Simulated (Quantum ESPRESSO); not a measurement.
# CoGe: which magnetic order is lowest

Aim: find out which collinear order of CoGe costs least.

Program: Quantum ESPRESSO 7.5. Level of theory: PBE; plane waves with GBRV 1.5 PBE potentials, no spin-orbit coupling. Results are calculated unless marked as measured.

### 1. The starting structure

It takes space group P2_13 (No. 198, cubic). The conventional cell has a = 4.579 Å, b = 4.579 Å, c = 4.579 Å, α = 90.00°, β = 90.00°, γ = 90.00°. Nearest to Co lie 7 Ge at 2.36 to 2.57 Å. Nearest to Ge lie 7 Co at 2.36 to 2.57 Å. Farther neighbours are not listed.

The cell comes from Materials Project 2023-11-01, a database of computed structures, and need not be the stable phase.

### 2. Start 1: ferro ++++

The signs are those of the starting moments on the seeded atoms, the atoms that are given a moment.

File pw.in:

```
&CONTROL
  calculation = 'scf'
  prefix = 'pwscf'
  outdir = './tmp'
  pseudo_dir = './pseudo'
  disk_io = 'nowf'
/
&SYSTEM
  ibrav = 0
  celldm(1) = 8
  nat = 8
  ntyp = 2
  ecutwfc = 40
  ecutrho = 280
  nbnd = 81
  occupations = 'smearing'
  smearing = 'fd'
  degauss = 0.00367493
  nspin = 2
  starting_magnetization(1) = 0.1176
  starting_magnetization(2) = 0
/
&ELECTRONS
  conv_thr = 1.6d-08
  electron_maxstep = 150
  mixing_beta = 0.3
/
ATOMIC_SPECIES
Co     58.9332 co_pbe_v1.2.uspp.F.UPF
Ge     72.6300 ge_pbe_v1.4.uspp.F.UPF
CELL_PARAMETERS alat
   1.0817441127580    0.0000000000000    0.0000000000000
   0.0000000000000    1.0817441127580    0.0000000000000
   0.0000000000000    0.0000000000000    1.0817441127580
ATOMIC_POSITIONS crystal
Co      0.1368306200    0.1368306200    0.1368306200
Co      0.3631693800    0.8631693800    0.6368306200
Co      0.6368306200    0.3631693800    0.8631693800
Co      0.8631693800    0.6368306200    0.3631693800
Ge      0.8398082100    0.8398082100    0.8398082100
Ge      0.6601917900    0.1601917900    0.3398082100
Ge      0.3398082100    0.6601917900    0.1601917900
Ge      0.1601917900    0.3398082100    0.6601917900
K_POINTS automatic
8 8 8 0 0 0
```

On the command line:

```sh
> OMP_NUM_THREADS=1 mpirun -n 4 pw.x -nk 4 -in pw.in > pw.out
```

The program printed:

```text
Program PWSCF v.7.5 starts

     Message from routine setup:
     using ibrav=0 with symmetry is DISCOURAGED, use correct ibrav instead

     K-points division:     npool     =       4
     Subspace diagonalization in iterative solution of the eigenvalue problem:

     G-vector sticks info
     --------------------
     sticks:   dense  smooth     PW     G-vecs:    dense   smooth      PW
     Sum        1669     949    293                51435    22119    3743

     Using Slab Decomposition

     bravais-lattice index     =            0
     lattice parameter (alat)  =       8.0000  a.u.
     unit-cell volume          =     648.1023 (a.u.)^3
     number of atoms/cell      =            8
     number of atomic types    =            2
     number of electrons       =       124.00
     number of Kohn-Sham states=           81
     kinetic-energy cutoff     =      40.0000  Ry
     charge density cutoff     =     280.0000  Ry
     scf convergence threshold =      1.6E-08
     mixing beta               =       0.3000
     number of iterations used =            8  plain     mixing
     Exchange-correlation=  SLA  PW   PBX  PBC
                           (   1   4   3   4   0   0   0)

     celldm(1)=   8.000000  celldm(2)=   0.000000  celldm(3)=   0.000000
     celldm(4)=   0.000000  celldm(5)=   0.000000  celldm(6)=   0.000000

     crystal axes: (cart. coord. in units of alat)
               a(1) = (   1.081744   0.000000   0.000000 )
               a(2) = (   0.000000   1.081744   0.000000 )
               a(3) = (   0.000000   0.000000   1.081744 )

     reciprocal axes: (cart. coord. in units 2 pi/alat)
               b(1) = (  0.924433  0.000000  0.000000 )
               b(2) = (  0.000000  0.924433  0.000000 )
               b(3) = (  0.000000  0.000000  0.924433 )

     PseudoPot. # 1 for Co read from file:
     co_pbe_v1.2.uspp.F.UPF
     Pseudo is Ultrasoft + core correction, Zval = 17.0
     Generated by new atomic code, or converted to UPF format
     Using radial grid of  863 points,  6 beta functions with:
                l(1) =   0
                l(2) =   0
                l(3) =   1
                l(4) =   1
                l(5) =   2
                l(6) =   2
     Q(r) pseudized with  8 coefficients,  rinner =    1.200   1.200   1.200
                                                       1.200   1.200

     PseudoPot. # 2 for Ge read from file:
     ge_pbe_v1.4.uspp.F.UPF
     Pseudo is Ultrasoft + core correction, Zval = 14.0
     Generated by new atomic code, or converted to UPF format
     Using radial grid of  873 points,  6 beta functions with:
                l(1) =   0
                l(2) =   0
                l(3) =   1
                l(4) =   1
                l(5) =   2
                l(6) =   2
     Q(r) pseudized with  8 coefficients,  rinner =    1.400   1.400   1.400
                                                       1.400   1.400

     atomic species   valence    mass     pseudopotential
     Co               17.00    58.93320     Co( 1.00)
     Ge               14.00    72.63000     Ge( 1.00)

     Starting magnetic structure
     atomic species   magnetization
     Co              0.118
     Ge              0.000

     12 Sym. Ops. (no inversion) found ( 9 have fractional translation)

   Cartesian axes

     site n.     atom                  positions (alat units)
         1        Co     tau(   1) = (   0.1480157   0.1480157   0.1480157  )
         2        Co     tau(   2) = (   0.3928563   0.9337284   0.6888878  )
         3        Co     tau(   3) = (   0.6888878   0.3928563   0.9337284  )
         4        Co     tau(   4) = (   0.9337284   0.6888878   0.3928563  )
         5        Ge     tau(   5) = (   0.9084576   0.9084576   0.9084576  )
         6        Ge     tau(   6) = (   0.7141586   0.1732865   0.3675855  )
         7        Ge     tau(   7) = (   0.3675855   0.7141586   0.1732865  )
         8        Ge     tau(   8) = (   0.1732865   0.3675855   0.7141586  )

     number of k points=    45  Fermi-Dirac smearing, width (Ry)=  0.0037
                       cart. coord. in units 2pi/alat
        k(    1) = (   0.0000000   0.0000000   0.0000000), wk =   0.0019531
        k(    2) = (   0.0000000   0.0000000   0.1155541), wk =   0.0117188
        k(    3) = (   0.0000000   0.0000000   0.2311083), wk =   0.0117188
        k(    4) = (   0.0000000   0.0000000   0.3466624), wk =   0.0117188
        k(    5) = (   0.0000000   0.0000000  -0.4622165), wk =   0.0058594
        [... 40 further k-points ...]

     Dense  grid:    51435 G-vectors     FFT dimensions: (  48,  48,  48)

     Smooth grid:    22119 G-vectors     FFT dimensions: (  36,  36,  36)

     Check: negative core charge=   -0.000026
     Generating pointlists ...
     new r_m :   0.2296 (alat units)  1.8365 (a.u.) for type    1
     new r_m :   0.2296 (alat units)  1.8365 (a.u.) for type    2

     Initial potential from superposition of free atoms

     starting charge     119.9965, renormalised to     124.0000
     Starting wfcs are   88 randomized atomic wfcs

     Self-consistent Calculation

     iteration #  1     ecut=    40.00 Ry     beta= 0.30
     Davidson diagonalization with overlap
     ethr =  1.00E-02,  avg # of iterations =  4.2

     total energy              =   -2044.81948909 Ry
     estimated scf accuracy    <      14.20516976 Ry

     total magnetization       =     4.16 Bohr mag/cell
     absolute magnetization    =     5.20 Bohr mag/cell

     iteration #  2     ecut=    40.00 Ry     beta= 0.30
     Davidson diagonalization with overlap
     ethr =  1.00E-02,  avg # of iterations =  2.1

     total energy              =   -2047.11128467 Ry
     estimated scf accuracy    <      14.16036880 Ry

     total magnetization       =     0.73 Bohr mag/cell
     absolute magnetization    =     1.55 Bohr mag/cell

     iteration #  3     ecut=    40.00 Ry     beta= 0.30
     Davidson diagonalization with overlap
     ethr =  1.00E-02,  avg # of iterations =  1.1

     total energy              =   -2048.52421475 Ry
     estimated scf accuracy    <       0.38187810 Ry

     total magnetization       =     2.70 Bohr mag/cell
     absolute magnetization    =     3.84 Bohr mag/cell

     [... further iterations left out ...]

     iteration # 13     ecut=    40.00 Ry     beta= 0.30
     Davidson diagonalization with overlap
     ethr =  2.76E-10,  avg # of iterations =  2.4

     total energy              =   -2048.65319130 Ry
     estimated scf accuracy    <       0.00000051 Ry

     total magnetization       =     0.00 Bohr mag/cell
     absolute magnetization    =     0.01 Bohr mag/cell

     iteration # 14     ecut=    40.00 Ry     beta= 0.30
     Davidson diagonalization with overlap
     ethr =  2.76E-10,  avg # of iterations =  3.0

     total energy              =   -2048.65319393 Ry
     estimated scf accuracy    <       0.00000199 Ry

     total magnetization       =    -0.00 Bohr mag/cell
     absolute magnetization    =     0.01 Bohr mag/cell

     iteration # 15     ecut=    40.00 Ry     beta= 0.30
     Davidson diagonalization with overlap
     ethr =  2.76E-10,  avg # of iterations =  2.4

     total energy              =   -2048.65319451 Ry
     estimated scf accuracy    <       0.00000007 Ry

     total magnetization       =    -0.00 Bohr mag/cell
     absolute magnetization    =     0.00 Bohr mag/cell

     iteration # 16     ecut=    40.00 Ry     beta= 0.30
     Davidson diagonalization with overlap
     ethr =  5.55E-11,  avg # of iterations =  1.5

     Magnetic moment per site  (integrated on atomic sphere of radius R)
     atom   1 (R=0.230)  charge= 15.4247  magn= -0.0001
     atom   2 (R=0.230)  charge= 15.4247  magn= -0.0001
     atom   3 (R=0.230)  charge= 15.4247  magn= -0.0001
     atom   4 (R=0.230)  charge= 15.4247  magn= -0.0001
     atom   5 (R=0.230)  charge= 11.6488  magn=  0.0000
     atom   6 (R=0.230)  charge= 11.6488  magn=  0.0000
     atom   7 (R=0.230)  charge= 11.6488  magn=  0.0000
     atom   8 (R=0.230)  charge= 11.6488  magn=  0.0000

     End of self-consistent calculation

     [... lines left out ...]
     the Fermi energy is    17.6673 ev

!    total energy              =   -2048.65319453 Ry
     estimated scf accuracy    <          6.8E-09 Ry
     smearing contrib. (-TS)   =      -0.00144939 Ry
     internal energy E=F+TS    =   -2048.65174514 Ry

     The total energy is F=E-TS. E is the sum of the following terms:
     one-electron contribution =   -1031.31702839 Ry
     hartree contribution      =     629.03579211 Ry
     xc contribution           =    -364.94917592 Ry
     ewald contribution        =   -1281.42133294 Ry

     total magnetization       =    -0.00 Bohr mag/cell
     absolute magnetization    =     0.00 Bohr mag/cell

     convergence has been achieved in  16 iterations

=------------------------------------------------------------------------------=
   JOB DONE.
=------------------------------------------------------------------------------=
```

It took 81 s on 4 MPI ranks of Intel Xeon 6975P-C (Granite Rapids), shared host; peak memory 0.82 GiB; 5.4 min of CPU time.

Spin moment in the atom's sphere by atom:

```tsv
atom	spin moment in the atom's sphere (μB)
Co1	-0.0001
Co2	-0.0001
Co3	-0.0001
Co4	-0.0001
Ge5	0.0000
Ge6	0.0000
Ge7	0.0000
Ge8	0.0000
```

Numbers from this step:

- smearing term TS: 0.01972 eV
- magnetization: 0 μB
- absolute magnetization: 0 μB
- final state: non-magnetic

### 3. Run 2, typed as antiferro ++−−

Edit pw.in of step 2 so:

```diff
@@ -11,6 +11,6 @@
   nat = 8
-  ntyp = 2
+  ntyp = 3
   ecutwfc = 40
   ecutrho = 280
-  nbnd = 81
+  nbnd = 77
   occupations = 'smearing'
@@ -20,3 +20,4 @@
   starting_magnetization(1) = 0.1176
-  starting_magnetization(2) = 0
+  starting_magnetization(2) = -0.1176
+  starting_magnetization(3) = 0
 /
@@ -28,3 +29,4 @@
 ATOMIC_SPECIES
-Co     58.9332 co_pbe_v1.2.uspp.F.UPF
+Co1    58.9332 co_pbe_v1.2.uspp.F.UPF
+Co2    58.9332 co_pbe_v1.2.uspp.F.UPF
 Ge     72.6300 ge_pbe_v1.4.uspp.F.UPF
@@ -35,6 +37,6 @@
 ATOMIC_POSITIONS crystal
-Co      0.1368306200    0.1368306200    0.1368306200
-Co      0.3631693800    0.8631693800    0.6368306200
-Co      0.6368306200    0.3631693800    0.8631693800
-Co      0.8631693800    0.6368306200    0.3631693800
+Co1     0.1368306200    0.1368306200    0.1368306200
+Co1     0.3631693800    0.8631693800    0.6368306200
+Co2     0.6368306200    0.3631693800    0.8631693800
+Co2     0.8631693800    0.6368306200    0.3631693800
 Ge      0.8398082100    0.8398082100    0.8398082100
```

The program printed:

```text
[banner, memory and clock lines left out]
Program PWSCF v.7.5 starts

     Message from routine setup:
     using ibrav=0 with symmetry is DISCOURAGED, use correct ibrav instead

     bravais-lattice index     =            0
     lattice parameter (alat)  =       8.0000  a.u.
     unit-cell volume          =     648.1023 (a.u.)^3
     number of atoms/cell      =            8
     number of atomic types    =            3
     number of electrons       =       124.00
     number of Kohn-Sham states=           77
     kinetic-energy cutoff     =      40.0000  Ry
     charge density cutoff     =     280.0000  Ry
     scf convergence threshold =      1.6E-08
     mixing beta               =       0.3000
     number of iterations used =            8  plain     mixing
     Exchange-correlation=  SLA  PW   PBX  PBC
                           (   1   4   3   4   0   0   0)

     celldm(1)=   8.000000  celldm(2)=   0.000000  celldm(3)=   0.000000
     celldm(4)=   0.000000  celldm(5)=   0.000000  celldm(6)=   0.000000

     crystal axes: (cart. coord. in units of alat)
               a(1) = (   1.081744   0.000000   0.000000 )
               a(2) = (   0.000000   1.081744   0.000000 )
               a(3) = (   0.000000   0.000000   1.081744 )

     reciprocal axes: (cart. coord. in units 2 pi/alat)
               b(1) = (  0.924433  0.000000  0.000000 )
               b(2) = (  0.000000  0.924433  0.000000 )
               b(3) = (  0.000000  0.000000  0.924433 )

     PseudoPot. # 1 for Co read from file:
     co_pbe_v1.2.uspp.F.UPF
     Pseudo is Ultrasoft + core correction, Zval = 17.0

     PseudoPot. # 2 for Co read from file:
     co_pbe_v1.2.uspp.F.UPF
     Pseudo is Ultrasoft + core correction, Zval = 17.0

     PseudoPot. # 3 for Ge read from file:
     ge_pbe_v1.4.uspp.F.UPF
     Pseudo is Ultrasoft + core correction, Zval = 14.0

     atomic species   valence    mass     pseudopotential
     Co1              17.00    58.93320     Co( 1.00)
     Co2              17.00    58.93320     Co( 1.00)
     Ge               14.00    72.63000     Ge( 1.00)

     Starting magnetic structure
     atomic species   magnetization
     Co1             0.118
     Co2            -0.118
     Ge              0.000

      2 Sym. Ops. (no inversion) found ( 1 have fractional translation)

   Cartesian axes

     site n.     atom                  positions (alat units)
         1        Co1    tau(   1) = (   0.1480157   0.1480157   0.1480157  )
         2        Co1    tau(   2) = (   0.3928563   0.9337284   0.6888878  )
         3        Co2    tau(   3) = (   0.6888878   0.3928563   0.9337284  )
         4        Co2    tau(   4) = (   0.9337284   0.6888878   0.3928563  )
         5        Ge     tau(   5) = (   0.9084576   0.9084576   0.9084576  )
         6        Ge     tau(   6) = (   0.7141586   0.1732865   0.3675855  )
         7        Ge     tau(   7) = (   0.3675855   0.7141586   0.1732865  )
         8        Ge     tau(   8) = (   0.1732865   0.3675855   0.7141586  )

     number of k points=   170  Fermi-Dirac smearing, width (Ry)=  0.0037

     Number of k-points >= 100: set verbosity='high' to print them.

     Dense  grid:    51435 G-vectors     FFT dimensions: (  48,  48,  48)

     Smooth grid:    22119 G-vectors     FFT dimensions: (  36,  36,  36)

     Check: negative core charge=   -0.000026
     Generating pointlists ...
     new r_m :   0.2296 (alat units)  1.8365 (a.u.) for type    1
     new r_m :   0.2296 (alat units)  1.8365 (a.u.) for type    2
     new r_m :   0.2296 (alat units)  1.8365 (a.u.) for type    3

     Initial potential from superposition of free atoms

     starting charge     119.9965, renormalised to     124.0000
     Starting wfcs are   88 randomized atomic wfcs

     Self-consistent Calculation

     iteration #  1     ecut=    40.00 Ry     beta= 0.30
     Davidson diagonalization with overlap
     ethr =  1.00E-02,  avg # of iterations =  2.6

     total energy              =   -2045.06841655 Ry
     estimated scf accuracy    <      13.63486353 Ry

     total magnetization       =     0.00 Bohr mag/cell
     absolute magnetization    =     5.74 Bohr mag/cell

     iteration #  2     ecut=    40.00 Ry     beta= 0.30
     Davidson diagonalization with overlap
     ethr =  1.00E-02,  avg # of iterations =  2.0

     total energy              =   -2047.23711455 Ry
     estimated scf accuracy    <      12.82040672 Ry

     total magnetization       =    -0.00 Bohr mag/cell
     absolute magnetization    =     1.70 Bohr mag/cell

     [... further iterations left out ...]

     iteration # 15     ecut=    40.00 Ry     beta= 0.30
     Davidson diagonalization with overlap
     ethr =  1.17E-10,  avg # of iterations =  2.0

     total energy              =   -2048.65319452 Ry
     estimated scf accuracy    <       0.00000002 Ry

     total magnetization       =     0.00 Bohr mag/cell
     absolute magnetization    =     0.00 Bohr mag/cell

     iteration # 16     ecut=    40.00 Ry     beta= 0.30
     Davidson diagonalization with overlap
     ethr =  1.51E-11,  avg # of iterations =  2.0

     Magnetic moment per site  (integrated on atomic sphere of radius R)
     atom   1 (R=0.230)  charge= 15.4247  magn= -0.0000
     atom   2 (R=0.230)  charge= 15.4247  magn= -0.0000
     atom   3 (R=0.230)  charge= 15.4247  magn=  0.0000
     atom   4 (R=0.230)  charge= 15.4247  magn=  0.0000
     atom   5 (R=0.230)  charge= 11.6487  magn=  0.0000
     atom   6 (R=0.230)  charge= 11.6487  magn=  0.0000
     atom   7 (R=0.230)  charge= 11.6487  magn= -0.0000
     atom   8 (R=0.230)  charge= 11.6487  magn= -0.0000

     End of self-consistent calculation

     Number of k-points >= 100: set verbosity='high' to print the bands.

     the Fermi energy is    17.6672 ev

!    total energy              =   -2048.65319453 Ry
     estimated scf accuracy    <          5.7E-09 Ry
     smearing contrib. (-TS)   =      -0.00144933 Ry
     internal energy E=F+TS    =   -2048.65174520 Ry

     The total energy is F=E-TS. E is the sum of the following terms:
     one-electron contribution =   -1031.31867668 Ry
     hartree contribution      =     629.03763471 Ry
     xc contribution           =    -364.94937029 Ry
     ewald contribution        =   -1281.42133294 Ry

     total magnetization       =     0.00 Bohr mag/cell
     absolute magnetization    =     0.00 Bohr mag/cell

     convergence has been achieved in  16 iterations
```

It took 4.7 min on 4 MPI ranks; peak memory 1.6 GiB; 19 min of CPU time.

The spin moment in the atom's sphere vanishes on all atoms.

Numbers from this step:

```
smearing term TS       : 0.01972 eV
magnetization          : 0 μB
absolute magnetization : 0 μB
final state            : non-magnetic
```

### 4. Start 3: ferri +++−

Edit pw.in of step 3 so:

```diff
@@ -14,3 +14,3 @@
   ecutrho = 280
-  nbnd = 77
+  nbnd = 79
   occupations = 'smearing'
@@ -39,3 +39,3 @@
 Co1     0.3631693800    0.8631693800    0.6368306200
-Co2     0.6368306200    0.3631693800    0.8631693800
+Co1     0.6368306200    0.3631693800    0.8631693800
 Co2     0.8631693800    0.6368306200    0.3631693800
```

The program printed:

```text
     [... lines left out ...]
Program PWSCF v.7.5 starts
     [... lines left out ...]
     number of atoms/cell      =            8
     [... lines left out ...]
     number of electrons       =       124.00
     number of Kohn-Sham states=           79
     kinetic-energy cutoff     =      40.0000  Ry
     charge density cutoff     =     280.0000  Ry
     scf convergence threshold =      1.6E-08
     [... lines left out ...]
      3 Sym. Ops. (no inversion) found ( 2 have fractional translation)
     [... lines left out ...]
     number of k points=    90  Fermi-Dirac smearing, width (Ry)=  0.0037
     [... lines left out ...]
     iteration # 18     ecut=    40.00 Ry     beta= 0.30
     [... lines left out ...]
     Magnetic moment per site  (integrated on atomic sphere of radius R)
     atom   1 (R=0.230)  charge= 15.4247  magn= -0.0001
     atom   2 (R=0.230)  charge= 15.4247  magn= -0.0001
     atom   3 (R=0.230)  charge= 15.4247  magn= -0.0001
     atom   4 (R=0.230)  charge= 15.4247  magn=  0.0002
     atom   5 (R=0.230)  charge= 11.6487  magn= -0.0000
     atom   6 (R=0.230)  charge= 11.6487  magn= -0.0000
     atom   7 (R=0.230)  charge= 11.6487  magn= -0.0000
     atom   8 (R=0.230)  charge= 11.6487  magn=  0.0000
     [... lines left out ...]
     the Fermi energy is    17.6672 ev
!    total energy              =   -2048.65319453 Ry
     estimated scf accuracy    <          1.0E-08 Ry
     smearing contrib. (-TS)   =      -0.00144933 Ry
     [... lines left out ...]
     total magnetization       =    -0.00 Bohr mag/cell
     absolute magnetization    =     0.00 Bohr mag/cell
     convergence has been achieved in  18 iterations
```

Wall time 2.6 min (4 MPI ranks); peak memory 1.1 GiB; 10 min of CPU time.

Spin moment in the atom's sphere by atom:

```tsv
atom	spin moment in the atom's sphere (μB)
Co1	-0.0001
Co2	-0.0001
Co3	-0.0001
Co4	0.0002
Ge5	0.0000
Ge6	0.0000
Ge7	0.0000
Ge8	0.0000
```

Numbers from this step:

```yaml
smearing_term_ts: 0.01972 eV
magnetization: 0 μB
absolute_magnetization: 0 μB
final_state: non-magnetic
```

(Continued in part 2 of 2.)

[Logs and program files are shortened in this print: banners, set-up blocks, solver, clock and traceback lines can be left out without a mark of their own.]

[Logs are printed without paths, hosts, clocks, repeated set-up lines and the standing remarks that a program may print on its own settings, such as how far it seeks lower states.]

[Hosts, paths, dates, database ids (printed as entryN), source tags and the programs' standing remarks are cut or masked in the printed files.]

[Where a cell is said to come from a database of computed structures, the database is the Materials Project.]
